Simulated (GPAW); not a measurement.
# The Cl K excitation threshold of KClO3 (R3m) under uniform strain

For each volume the threshold was computed as E(hole) − E(ground) plus the lowest empty eigenvalue of the hole cell (GPAW, LDA, 10-atom cell, total energies on 4×4×4 k points, the eigenvalue on 5×5×5, hole spin-paired). The values are raw, 18 eV above the value with the free atom's term for the hole's spin taken off; only their change is used. The threshold is the spectrum's zero, where absorption may be weak, not the visible edge.

| volume | ln(V/V₀) | threshold (eV) |
| --- | --- | --- |
| V × 0.91 | -0.09431 | 2833.522 |
| V × 0.94 | -0.06188 | ? |
| V × 1 | +0.00000 | 2832.883 |
| V × 1.03 | +0.02956 | 2832.666 |

Q: Fit a straight line in ln(V/V₀), give its slope, and predict the threshold at V × 0.94.

The means of the given rows are x̄ = -0.02158 and Ē = 2833.024 eV. Σ(x − x̄)(E − Ē) = -0.05757 and Σ(x − x̄)² = 0.008371, so the slope is -6.88 eV, and the line passes the given rows within 0.008 eV. At x = -0.06188 it gives 2833.024 + (-6.88) × (-0.04030) = 2833.301 eV. The run gives 2833.303 eV, a miss of -0.002 eV over a total move of -0.856 eV. The slope is the clamped-ion volume deformation potential of the lowest empty level of the hole cell on this mesh (the hole may pull it below the band edge) against the Cl 1s level, with the hole's relaxation included: the threshold falls by 0.069 eV for 1 % of expansion. The charged cell's image error also scales with the cell's size and isn't taken out.

Measured cost of this study's runs, whether or not they are used above (GPAW, LDA, KClO3, cutoff 500 eV), all on 2 MPI ranks of Arm Neoverse N1, shared host:

| run | atoms | k-mesh | spectrum's k-mesh | empty bands | core hole | runs | wall time |
| --- | --- | --- | --- | --- | --- | --- | --- |
| SCF | 5 | 6×6×6 | – | – | – | 1 | 47 s |
| SCF | 10 | 4×4×4 | – | – | – | 4 | 1.8 to 2.6 min each |
| core-level spectrum | 10 | 4×4×4 | 5×5×5 | 109 | FCH | 1 | 13 min |
| core-level spectrum | 10 | 4×4×4 | 5×5×5 | 99 | FCH | 1 | 14 min |
| core-level spectrum | 10 | 4×4×4 | 5×5×5 | 103 | FCH | 1 | 11 min |
| core-level spectrum | 10 | 4×4×4 | 5×5×5 | 112 | FCH | 1 | 16 min |

[Hosts, paths, dates, database ids (printed as entryN), source tags and the programs' standing remarks are cut or masked in the printed files.]

[Lists of maxima count a maximum above −3 eV only where it reaches 4 % of the highest in the window and stands out from its surroundings by 2 % of it (1.5 % where it reaches 55 %); shoulders and weaker maxima are passed over, and of the rest the first, up to two pre-edge ones and the few strongest are named.]
